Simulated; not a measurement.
## The substitutional impurity Sb_O in ThTi2O6 (C2/m) at charge −1

Aim: the structure, spin and electronic states of Sb_O in ThTi2O6 (C2/m) with charge −1. The model is a cell of 36 host atoms with 1 O taken out and 1 Sb put in.

Main program and level: unnamed code; plane-wave PAW DFT, PBEsol and r2SCAN; relaxation and single points of a defect supercell at fixed charge in a uniform background.

### Step 1. Starting point

The cell holds 36 atoms: 4 Th, 8 Ti, 23 O and 1 Sb. Its edges and angles: a = 7.981 Å, b = 8.814 Å, c = 10.563 Å, α = 47.6°, β = 103.6°, γ = 77.8°. It derives from ThTi2O6 (space group C2/m). Nearest the centre at fractional (0.437, 0.161, 0.563): Sb14 at 0.00 Å, Ti8 at 1.97 Å, Ti5 at 1.97 Å, Ti10 at 2.10 Å, O20 at 2.54 Å, O17 at 2.54 Å, O24 at 2.63 Å, O21 at 2.63 Å. The cell carries charge −1.

The host's dielectric constants go in as inputs: principal values (5.17, 5.68, 5.77) for the electrons alone, principal values (19.82, 32.71, 40.56) with the ions, from a response run on this crystal (DFPT, PBEsol) at that run's own cell.

The cell's shortest repeat is 7.6 Å.

### Step 2. Relaxation, PBEsol

Each atom starts 0.08 Å or so off its site in a random direction: a symmetric start keeps its symmetry, and would miss off-centre moves and Jahn–Teller distortions. Forces are taken at the zone centre alone. The cell holds 1 electron more than the neutral one, with a uniform background that keeps it neutral on the whole.

Input file qm1.relax/input.yaml:

```yaml
crystal:
  lattice:
    - [-3.45695774, 3.80888117, 6.10237133]
    - [6.39536449, 0.0, 6.06550118]
    - [9.85232223, 3.80888117, -0.03687014]
  atoms:
    - { symbol: Th, position: [0.0, 0.0, 0.0] }
    - { symbol: Th, position: [0.0, 0.0, 0.5] }
    - { symbol: Th, position: [0.5, 0.5, 0.0] }
    - { symbol: Th, position: [0.5, 0.5, 0.5] }
    - { symbol: Ti, position: [0.21492243, 0.39172326, 0.28507757] }
    - { symbol: Ti, position: [0.21492243, 0.39172326, 0.78507757] }
    - { symbol: Ti, position: [0.71492243, 0.89172326, 0.28507757] }
    - { symbol: Ti, position: [0.71492243, 0.89172326, 0.78507757] }
    - { symbol: Ti, position: [0.28507757, 0.10827674, 0.21492243] }
    - { symbol: Ti, position: [0.28507757, 0.10827674, 0.71492243] }
    - { symbol: Ti, position: [0.78507757, 0.60827674, 0.21492243] }
    - { symbol: Ti, position: [0.78507757, 0.60827674, 0.71492243] }
    - { symbol: O, position: [0.43689662, 0.16078592, 0.06310338] }
    - { symbol: O, position: [0.43689662, 0.16078592, 0.56310338] }
    - { symbol: O, position: [0.93689662, 0.66078592, 0.06310338] }
    - { symbol: O, position: [0.93689662, 0.66078592, 0.56310338] }
    - { symbol: O, position: [0.06310338, 0.33921408, 0.43689662] }
    - { symbol: O, position: [0.06310338, 0.33921408, 0.93689662] }
    - { symbol: O, position: [0.56310338, 0.83921408, 0.43689662] }
    - { symbol: O, position: [0.56310338, 0.83921408, 0.93689662] }
    - { symbol: O, position: [0.27434707, 0.61943501, 0.22565293] }
    - { symbol: O, position: [0.27434707, 0.61943501, 0.72565293] }
    - { symbol: O, position: [0.77434707, 0.11943501, 0.22565293] }
    - { symbol: O, position: [0.77434707, 0.11943501, 0.72565293] }
    - { symbol: O, position: [0.16786483, 0.14309006, 0.33213517] }
    - { symbol: O, position: [0.16786483, 0.14309006, 0.83213517] }
    - { symbol: O, position: [0.66786483, 0.64309006, 0.33213517] }
    - { symbol: O, position: [0.66786483, 0.64309006, 0.83213517] }
    - { symbol: O, position: [0.33213517, 0.35690994, 0.16786483] }
    - { symbol: O, position: [0.33213517, 0.35690994, 0.66786483] }
    - { symbol: O, position: [0.83213517, 0.85690994, 0.16786483] }
    - { symbol: O, position: [0.83213517, 0.85690994, 0.66786483] }
    - { symbol: O, position: [0.22565293, 0.88056499, 0.27434707] }
    - { symbol: O, position: [0.22565293, 0.88056499, 0.77434707] }
    - { symbol: O, position: [0.72565293, 0.38056499, 0.27434707] }
    - { symbol: O, position: [0.72565293, 0.38056499, 0.77434707] }
  supercell: [1, 1, 1]
  defects: [{ substitution: { at: 13, symbol: Sb } }]
total_charge: -1
basis:
  ecutwfc: 420
  xc_grid: 2
hamiltonian:
  xc: pbesol
kpoints:
  mp_grid: { grid: [1, 1, 1] }
scf:
  occupations: { method: fixed }
  max_iter: 60
output:
  forces: true
  charged_corrections:
    epsilon: [[5.55, 0.0, 0.29], [0.0, 5.68, 0.0], [0.29, 0.0, 5.39]]
    static_epsilon: [[24.63, 0.0, 6.23], [0.0, 40.56, 0.0], [6.23, 0.0, 27.9]]
relax:
  f_tol: 0.02
  max_steps: 80
  random_displacement: { amplitude: 0.08, seed: 6297 }
checkpoint:
  write: "../qm1.relax.run"
  compress: false
  write_wavefunctions: true
  write_every: 100000
```

Started as:

```console
> dft run input.yaml --threads 4 --pin off --max-ram 7536MiB --backend cpu --events-out ev --progress --plain --runs-dir out
```

Numbers of over 12 decimals in the logs are rounded to 6 here.

The program printed:

```text
[... repeated set-up lines and file paths are left out, and long positions are rounded to six places ...]
Engine: dft, aarch64-unknown-linux-gnu
Pseudopotentials: kind: paw
Pseudopotential: Th, paw, valence charge 12, recommended cutoff 420 eV (normal), Th.paw
Pseudopotential: Ti, paw, valence charge 12, recommended cutoff 420 eV (normal), Ti.paw
Pseudopotential: O, paw, valence charge 6, recommended cutoff 420 eV (normal), O.paw
Pseudopotential: Sb, paw, valence charge 15, recommended cutoff 420 eV (normal), Sb.paw
Functional definition: PBEsol
  exchange = pbesol_x
  correlation = pbesol_c
Crystal: 36 atoms, lattice volume = 457.028 Å³
Basis set: ecut = 420 eV, 8965 PW (Γ), exchange–correlation on 108×120×144 points (8 copies of the dense FFT grid, shifted against one another)
Bands: 185, of which v1, the nominal top of the filled ones, is band 149 counted from 1 (148 counted from 0)
Symmetry: 1 space group operations
k-points: 1
Non-local potential: Th, projectors of the file, l = 0: 3, l = 1: 2, l = 2: 2, l = 3: 3
Non-local potential: Ti, projectors of the file, l = 0: 3, l = 1: 2, l = 2: 3, l = 3: 1
Non-local potential: O, projectors of the file, l = 0: 2, l = 1: 2, l = 2: 1
Non-local potential: Sb, projectors of the file, l = 0: 2, l = 1: 2, l = 2: 2, l = 3: 2
PAW form: soft (Blöchl's): semilocal exchange-correlation on the pseudo side does not see the compensation charge
PAW frozen core: Th, regenerated for the run's functional, and the local potential with it (the file was generated under x = pbe(κ = 0.804, μ = 0.219515), c = pbe(β = 0.066725))
PAW frozen core: Ti, regenerated for the run's functional, and the local potential with it (the file was generated under x = pbe(κ = 0.804, μ = 0.219515), c = pbe(β = 0.066725))
PAW frozen core: O, regenerated for the run's functional, and the local potential with it (the file was generated under x = pbe(κ = 0.804, μ = 0.219515), c = pbe(β = 0.066725))
PAW frozen core: Sb, regenerated for the run's functional, and the local potential with it (the file was generated under x = pbe(κ = 0.804, μ = 0.219515), c = pbe(β = 0.066725))
PAW one-centre angular grid: Th, 590 points (default); XC on 64 Gauss nodes
PAW one-centre angular grid: Ti, 590 points (default); XC on 64 Gauss nodes
PAW one-centre angular grid: O, 110 points (default); XC on 64 Gauss nodes
PAW one-centre angular grid: Sb, 590 points (default); XC on 64 Gauss nodes
Initial density: superposition of atomic densities (neutral atoms scaled as one to the charged cell's electrons: chi_scale 0, normalization atom), corrected by the library's trained network
Initial wavefunctions: pseudopotential atomic-orbital guess
Functional: x = pbesol(κ = 0.804, μ = 0.123457), c = pbesol(β = 0.046)
SCF iter   1: F=—  HF=-91356.300833 eV  |F-HF|=—  |Δ(HF+E_count)|=         —  Δρ=2.50e-2  dr2=3.26e0  ethr=1.77e-3  ⟨swp⟩=4.0  Hψ=602  notcnv=0  defer=34
preconditioner: auto → Resta (q_TF=auto, 2.541 Å⁻¹)  ε∞=6.3  [insulator: Δε(μ)=1.738 eV  Ē_g=11.080 eV  n_scr=130 (ndim 8)  ℏωp=25.5 eV  f_vac=0.074  ε∞_Penn≈6.3]
SCF iter   2: F=—  HF=-91355.671848 eV  |F-HF|=—  |Δ(HF+E_count)|=   6.29e-1  Δρ=9.52e-3  dr2=4.50e-1  ethr=1.10e-3  ⟨swp⟩=2.0  Hψ=277  notcnv=0  defer=31
SCF iter   3: F=—  HF=-91355.596305 eV  |F-HF|=—  |Δ(HF+E_count)|=   7.55e-2  Δρ=3.86e-3  dr2=8.91e-2  ethr=1.51e-4  ⟨swp⟩=2.0  Hψ=319  notcnv=0  defer=34
SCF iter   4: F=—  HF=-91355.583613 eV  |F-HF|=—  |Δ(HF+E_count)|=   1.27e-2  Δρ=1.83e-3  dr2=2.53e-2  ethr=2.99e-5  ⟨swp⟩=2.0  Hψ=230  notcnv=0  defer=34
SCF iter   5: F=—  HF=-91355.580323 eV  |F-HF|=—  |Δ(HF+E_count)|=   3.29e-3  Δρ=9.67e-4  dr2=5.66e-3  ethr=8.49e-6  ⟨swp⟩=3.0  Hψ=272  notcnv=0  defer=34
SCF iter   6: F=—  HF=-91355.579819 eV  |F-HF|=—  |Δ(HF+E_count)|=   5.04e-4  Δρ=3.18e-4  dr2=5.99e-4  ethr=1.90e-6  ⟨swp⟩=2.0  Hψ=273  notcnv=0  defer=34
SCF iter   7: F=—  HF=-91355.579947 eV  |F-HF|=—  |Δ(HF+E_count)|=   1.28e-4  Δρ=2.33e-4  dr2=3.27e-4  ethr=2.01e-7  ⟨swp⟩=2.0  Hψ=243  notcnv=0  defer=34
SCF iter   8: F=—  HF=-91355.579929 eV  |F-HF|=—  |Δ(HF+E_count)|=   1.73e-5  Δρ=7.05e-5  dr2=3.35e-5  ethr=1.10e-7  ⟨swp⟩=2.0  Hψ=228  notcnv=0  defer=34
SCF iter   9: F=—  HF=-91355.579939 eV  |F-HF|=—  |Δ(HF+E_count)|=   9.65e-6  Δρ=4.90e-5  dr2=1.68e-5  ethr=3.36e-9  ⟨swp⟩=5.0  Hψ=568  notcnv=0
SCF iter  10: F=-91355.579941 eV  HF=-91355.579941 eV  |F-HF|=1.37e-7  |Δ(HF+E_count)|=   2.19e-6  Δρ=2.17e-5  dr2=2.98e-6  ethr=3.36e-9  ⟨swp⟩=5.0  Hψ=561  notcnv=0
SCF 1 converged in 10 iterations: F = -91355.579941 eV  dr2 = 2.98e-6
  greatest PAW one-centre occupation: 1.003 electrons in one spin orbital (limit 2), on the Sb atom at site 13 (counted from 0), in its partial waves of l = 2
relax step   1: F+E_penalty+E_count = -91355.57994125 eV  Δ(F+E_penalty+E_count) = +0.000e0 eV  max|allowed force component| = 1.574e1 eV/Å  Δτ_max = 0.0000 Å  (10 SCF iters, dr2 threshold 1.00e-5 eV, accepted)
[... the SCF cycles and remarks between the steps are left out from here to the last step ...]
relax step   2: F+E_penalty+E_count = -91360.93682625 eV  Δ(F+E_penalty+E_count) = -5.357e0 eV  max|allowed force component| = 3.652e0 eV/Å  Δτ_max = 0.1955 Å  (8 SCF iters, dr2 threshold 1.00e-4 eV, accepted)
relax step   3: F+E_penalty+E_count = -91363.31499703 eV  Δ(F+E_penalty+E_count) = -2.378e0 eV  max|allowed force component| = 1.428e0 eV/Å  Δτ_max = 0.1949 Å  (8 SCF iters, dr2 threshold 1.00e-4 eV, accepted)
relax step   4: F+E_penalty+E_count = -91364.41706999 eV  Δ(F+E_penalty+E_count) = -1.102e0 eV  max|allowed force component| = 9.346e-1 eV/Å  Δτ_max = 0.1958 Å  (8 SCF iters, dr2 threshold 1.00e-4 eV, accepted)
relax step   5: F+E_penalty+E_count = -91364.98252429 eV  Δ(F+E_penalty+E_count) = -5.655e-1 eV  max|allowed force component| = 7.210e-1 eV/Å  Δτ_max = 0.1964 Å  (7 SCF iters, dr2 threshold 1.00e-4 eV, accepted)
relax step   6: F+E_penalty+E_count = -91365.42648286 eV  Δ(F+E_penalty+E_count) = -4.440e-1 eV  max|allowed force component| = 5.504e-1 eV/Å  Δτ_max = 0.1954 Å  (7 SCF iters, dr2 threshold 1.00e-4 eV, accepted)
relax step   7: F+E_penalty+E_count = -91365.62180787 eV  Δ(F+E_penalty+E_count) = -1.953e-1 eV  max|allowed force component| = 4.953e-1 eV/Å  Δτ_max = 0.1913 Å  (7 SCF iters, dr2 threshold 1.00e-4 eV, accepted)
relax step   8: F+E_penalty+E_count = -91365.83526056 eV  Δ(F+E_penalty+E_count) = -2.135e-1 eV  max|allowed force component| = 6.180e-1 eV/Å  Δτ_max = 0.2000 Å  (7 SCF iters, dr2 threshold 1.00e-4 eV, accepted)
[...]
relax step  17: F+E_penalty+E_count = -91366.10566019 eV  Δ(F+E_penalty+E_count) = -5.583e-4 eV  max|allowed force component| = 3.773e-2 eV/Å  Δτ_max = 0.0099 Å  (8 SCF iters, accepted)
relax step  18: F+E_penalty+E_count = -91366.10577208 eV  Δ(F+E_penalty+E_count) = -1.119e-4 eV  max|allowed force component| = 1.288e-2 eV/Å  Δτ_max = 0.0028 Å  (5 SCF iters, dr2 threshold 1.11e-6 eV, accepted)
iter 1 solved again at ethr=9.29e-11 eV; its pass at ethr=3.10e-3 eV (dr2=2.77e-7 eV) is discarded
SCF iter   1: F=—  HF=-91366.105786 eV  |F-HF|=—  |Δ(HF+E_count)|=         —  Δρ=7.28e-6  dr2=2.77e-7  ethr=9.29e-11  ⟨swp⟩=1.0  Hψ=456  notcnv=0  defer=29
SCF iter   2: F=—  HF=-91366.105772 eV  |F-HF|=—  |Δ(HF+E_count)|=   1.38e-5  Δρ=4.39e-6  dr2=1.16e-7  ethr=9.29e-11  ⟨swp⟩=2.0  Hψ=228  notcnv=0  defer=29
SCF iter   3: F=-91366.105772 eV  HF=-91366.105772 eV  |F-HF|=3.28e-8  |Δ(HF+E_count)|=   1.10e-8  Δρ=3.21e-6  dr2=6.70e-8  ethr=3.36e-11  ⟨swp⟩=5.0  Hψ=523  notcnv=0
SCF 19 converged in 3 iterations: F = -91366.105772 eV  dr2 = 6.70e-8
relax step  19: F+E_penalty+E_count = -91366.10577214 eV  Δ(F+E_penalty+E_count) = -5.396e-8 eV  max|allowed force component| = 1.267e-2 eV/Å  Δτ_max = 0.0000 Å  (3 SCF iters, accepted)
NSCF: frozen V_eff on 1 k-points
the band table was solved once a step of the walk had ended and its energy, with any forces and stress, was formed, with the checks that follow a solve (908 applications of the Hamiltonian). They found nothing against the state; [...]
SCF converged after 3 iterations
Free energy (F): -91366.105772 eV
Harris-Foulkes:  -91366.105772 eV  (|F-HF|=3.28e-8)
Internal energy: -91366.105772 eV  (E = F + TS)
E sigma→0 (E₀):  -91366.105772 eV
Fermi energy:    11.437216 eV
--- Per-component energies (eV) ---
  E_band       = -1608.865543
  E_kinetic    = 7373.241108
  E_local      = -20042.733317  (includes V_loc(G=0)·N_el)
  E_nonlocal   = 2160.093730
  E_hartree    = 7863.020801
  E_xc         = -4165.200849
  E_vxc        = -3974.835908  (∫ρ·V_xc dr)
  E_paw        = -63667.563915  (= ΣΔE_a)
  E_vpaw       = -2850.736174  (= ΣTr[D̂ρ^β])
  E_aug_tail   = 0.057168  (compensation charges beyond the density's cutoff)
  E_ewald      = -20889.828366
  E_core_change = 2.807868  (= ΣΔE_core)
  E_smearing   = -0.000000  (= −TS)
  E_closure    = 0.000000  (closes the sum)
  E_deformation_potential = -19.453359  (in the stress; not in F)
  Σ components = -91366.105772   (vs F -91366.105772, Δ=0.00e0)
--- Forces (eV/Å), atoms counted from 1 ---
  atom   1  Th     0.00019604     0.00095926    -0.00031035
  atom   2  Th     0.00221564     0.00017022    -0.00481742
  atom   3  Th     0.00235874     0.00032988    -0.00556760
  atom   4  Th     0.00284901    -0.00075608     0.00323843
  atom   5  Ti    -0.00049776    -0.00291878    -0.00043990
  atom   6  Ti    -0.00285077     0.00013680    -0.00039934
  atom   7  Ti    -0.00032433    -0.00000886    -0.00075371
  atom   8  Ti     0.00018507     0.00241981     0.00015737
  atom   9  Ti    -0.00767522    -0.00112714     0.00266121
  atom  10  Ti     0.00827018    -0.00062781    -0.00072564
  atom  11  Ti     0.00044285     0.00066363    -0.00184655
  atom  12  Ti    -0.00648271     0.00190157     0.00316679
  atom  13  O      0.00240597    -0.00097280    -0.00065830
  atom  14  Sb    -0.01266575     0.00059593     0.00347239
  atom  15  O     -0.00014895    -0.00026881     0.00049129
  atom  16  O      0.00242167     0.00161804    -0.00150113
  atom  17  O     -0.00037385     0.00196662     0.00101659
  atom  18  O      0.00365849    -0.00004004    -0.00181633
  atom  19  O     -0.00418511    -0.00125375    -0.00160222
  atom  20  O     -0.00010939    -0.00065198     0.00095296
  atom  21  O     -0.00161549    -0.00081396     0.00020064
  atom  22  O      0.00065373     0.00072373     0.00337367
  atom  23  O      0.00044899    -0.00194243     0.00294936
  atom  24  O     -0.00125871     0.00080828     0.00054954
  atom  25  O      0.00114866     0.00427335     0.00324479
  atom  26  O     -0.00072781     0.00013106     0.00147893
  atom  27  O      0.00239882     0.00045062    -0.00220913
  atom  28  O      0.00140521    -0.00229602     0.00247966
  atom  29  O      0.00342191    -0.00041944    -0.00132101
  atom  30  O      0.00002396    -0.00028728    -0.00139781
  atom  31  O     -0.00139875    -0.00055617    -0.00080968
  atom  32  O      0.00316933     0.00054549    -0.00154226
  atom  33  O     -0.00066919     0.00109458    -0.00035813
  atom  34  O      0.00439988     0.00039876     0.00052825
  atom  35  O     -0.00143018    -0.00232605    -0.00092884
  atom  36  O      0.00048400    -0.00199137    -0.00108398
  max |Σ_I F_I| component: 1.44e-4 eV/Å
--- Charged-cell corrections in eV (Makov–Payne, q = -1.000 e, ε = [[24.630, 0.000, 6.230], [0.000, 40.560, 0.000], [6.230, 0.000, 27.900]]) ---
  F (periodic)     = -91366.105772  (uncorrected; the corrections below are reported, never added to it)
  E_corr1          = +0.087457  (monopole, q²α_M/2ε̄L, of the cell on which ε is isotropic)
  F Makov-Payne    = -91366.018315  (F + E_corr1; no measured alignment; for a localised charge, not one spread in a band: unchecked)
  no potential alignment in this run, which stands beside a crystal: run the host's input off dft write-host-input, and read the two finished runs by dft place-levels (neither reads a slab, a wire or a sheet, whose cell leaves a vacuum)
--- Band table (eV) ---
  k-point 0: bands = ["-46.4701", "-46.3805", "-46.3652", "-46.3646", [... 177 left out ...] "14.8433", "14.8843", "14.9311", "14.9699"]
--- Relaxed structure (19 steps of the walk, 17 accepted, 0 SCFs on fresh bases) ---
  F+E_penalty+E_count = -91366.10577214 eV   max|allowed force component| = 1.267e-2 eV/Å
  atoms:
    - { symbol: Th, position: [-0.007854, 0.009428, 0.008633] }
    - { symbol: Th, position: [0.015099, 0.013967, 0.486745] }
    - { symbol: Th, position: [0.513971, 0.515124, -0.014294] }
    - { symbol: Th, position: [0.494243, 0.522117, 0.506543] }
    - { symbol: Ti, position: [0.199866, 0.445837, 0.228074] }
    - { symbol: Ti, position: [0.218174, 0.391413, 0.782712] }
    - { symbol: Ti, position: [0.712322, 0.891451, 0.288524] }
    - { symbol: Ti, position: [0.772709, 0.873051, 0.800814] }
    - { symbol: Ti, position: [0.279095, 0.125738, 0.207319] }
    - { symbol: Ti, position: [0.270152, 0.090115, 0.730374] }
    - { symbol: Ti, position: [0.778268, 0.602641, 0.222320] }
    - { symbol: Ti, position: [0.793522, 0.611315, 0.721699] }
    - { symbol: O, position: [0.435414, 0.159312, 0.062011] }
    - { symbol: Sb, position: [0.438762, 0.002235, 0.561971] }
    - { symbol: O, position: [0.936003, 0.693297, 0.064680] }
    - { symbol: O, position: [0.938828, 0.655997, 0.565340] }
    - { symbol: O, position: [0.055265, 0.329713, 0.444631] }
    - { symbol: O, position: [0.066704, 0.335074, 0.934088] }
    - { symbol: O, position: [0.566726, 0.825095, 0.434129] }
    - { symbol: O, position: [0.556035, 0.828795, 0.945525] }
    - { symbol: O, position: [0.283970, 0.613956, 0.245669] }
    - { symbol: O, position: [0.283231, 0.617683, 0.717607] }
    - { symbol: O, position: [0.771397, 0.118411, 0.229333] }
    - { symbol: O, position: [0.755084, 0.142851, 0.716742] }
    - { symbol: O, position: [0.089991, 0.245186, 0.239495] }
    - { symbol: O, position: [0.159166, 0.141990, 0.841424] }
    - { symbol: O, position: [0.663895, 0.638515, 0.336690] }
    - { symbol: O, position: [0.761153, 0.574004, 0.910649] }
    - { symbol: O, position: [0.308041, 0.410142, 0.110914] }
    - { symbol: O, position: [0.332205, 0.343358, 0.668734] }
    - { symbol: O, position: [0.828516, 0.855315, 0.172382] }
    - { symbol: O, position: [0.889875, 0.828309, 0.692698] }
    - { symbol: O, position: [0.210613, 0.894665, 0.282474] }
    - { symbol: O, position: [0.202849, 0.872984, 0.797824] }
    - { symbol: O, position: [0.721066, 0.374310, 0.279843] }
    - { symbol: O, position: [0.718382, 0.386913, 0.790161] }
```

Wall time 46 s (4 threads of Arm Neoverse V1, shared host); peak memory 0.75 GiB; 2.7 min of CPU time.

The steps of the relaxation:

| step | energy less that of the first step (eV) | largest force component (eV/Å) |
| --- | --- | --- |
| 1 | 0.0000 | 15.7427 |
| 2 | -5.3569 | 3.6517 |
| 3 | -7.7351 | 1.4282 |
| 4 | -8.8371 | 0.9346 |
| 5 | -9.4026 | 0.7210 |
| 6 | -9.8465 | 0.5504 |
| 7 | -10.0419 | 0.4953 |
| 8 | -10.2553 | 0.6180 |
| 9 | -10.4179 | 0.5085 |
| 10 | -10.4477 | 0.7156 |
| 11 | -10.5092 | 0.1544 |
| 12 | -10.5187 | 0.1145 |
| 13 | -10.5147 | 0.1382 |
| 14 | -10.5244 | 0.0462 |
| 15 | -10.5235 | 0.0736 |
| 16 | -10.5252 | 0.0428 |
| 17 | -10.5257 | 0.0377 |
| 18 | -10.5258 | 0.0129 |
| 19 | -10.5258 | 0.0127 |

Relaxation steps 13, 15 were tried and not accepted.

The atoms that moved most (Å, from the sites as typed, ahead of the random displacement, the mean shift of all atoms taken out):

| atom | dx | dy | dz | length |
| --- | --- | --- | --- | --- |
| Sb14 | -1.031 | 0.000 | -0.949 | 1.401 |
| O25 | 0.010 | -0.652 | 0.149 | 0.669 |
| O28 | 0.010 | 0.651 | 0.149 | 0.668 |
| Ti8 | -0.163 | 0.277 | 0.240 | 0.401 |
| Ti5 | -0.163 | -0.277 | 0.240 | 0.401 |
| O32 | -0.137 | 0.312 | 0.179 | 0.385 |
| O29 | -0.137 | -0.312 | 0.179 | 0.384 |
| O34 | 0.262 | 0.000 | -0.185 | 0.321 |

Final coordinates:

```xyz
36
Lattice="-3.4570 3.8089 6.1024 6.3954 0.0000 6.0655 9.8523 3.8089 -0.0369" Properties=species:S:1:pos:R:3 pbc="T T T"
Th    0.1725    0.0030    0.0089
Th    4.8327    1.9115    0.1589
Th    1.3768    1.9032    6.2615
Th    6.6212    3.8119    6.1643
Ti    4.4074    1.6300    3.9155
Ti    9.4605    3.8123    3.6766
Ti    6.0813    3.8121    9.7433
Ti   10.8021    5.9934    9.9813
Ti    1.8819    1.8527    2.4582
Ti    6.8383    3.8109    2.1682
Ti    3.3540    3.8111    8.3964
Ti    8.2768    5.7713    8.5237
O     0.1246    1.8946    3.6211
Sb    4.0342    3.8117    2.6703
O     1.8354    3.8115    9.9146
O     6.5198    5.7292    9.6872
O     6.2982    1.9040    2.3207
O    11.1153    3.8119    2.4050
O     7.5948    3.8121    8.4470
O    12.6939    5.7193    8.3853
O     5.3652    2.0173    5.4478
O    10.0413    3.8121    5.4485
O     0.3501    3.8117    5.4171
O     5.3649    5.6060    5.4478
O     3.6165    1.2550    2.0275
O     8.6478    3.8111    1.8015
O     5.1057    3.8111    7.9118
O    10.0117    6.3677    8.0929
O     2.6509    1.5958    4.3634
O     7.6361    3.8125    4.0852
O     4.3043    3.8123   10.2375
O     9.0458    6.0278   10.4289
O     7.7767    1.8781    6.7014
O    12.7422    3.8114    6.5035
O     2.6583    3.8123    6.6603
O     7.7759    5.7459    6.7015
```

The largest force component ends at 0.0127 eV/Å, within the tolerance of 0.02 eV/Å. The energy fell by 10.53 eV, counted from the randomly displaced start.

Neighbours of Sb14 at the end:

| atom | distance (Å) |
| --- | --- |
| Ti5 | 2.540 |
| Ti8 | 2.540 |
| O28 | 2.669 |
| O25 | 2.669 |
| Ti10 | 2.849 |
| O19 | 2.849 |
| Ti9 | 2.918 |
| Ti12 | 2.919 |

[end of part 1 of 2]

[Logs are printed without paths, hosts, clocks, repeated set-up lines and the standing remarks that a program may print on its own settings, such as how far it seeks lower states.]

[Hosts, paths, dates, database ids (printed as entryN), source tags and the programs' standing remarks are cut or masked in the printed files.]

[A defect's name tells the site on which it was built; relaxed atoms can leave that site.]

[For some hosts the program warned that the k-mesh of the response run may be too coarse for force constants and the static dielectric constant; such warnings are not shown here.]
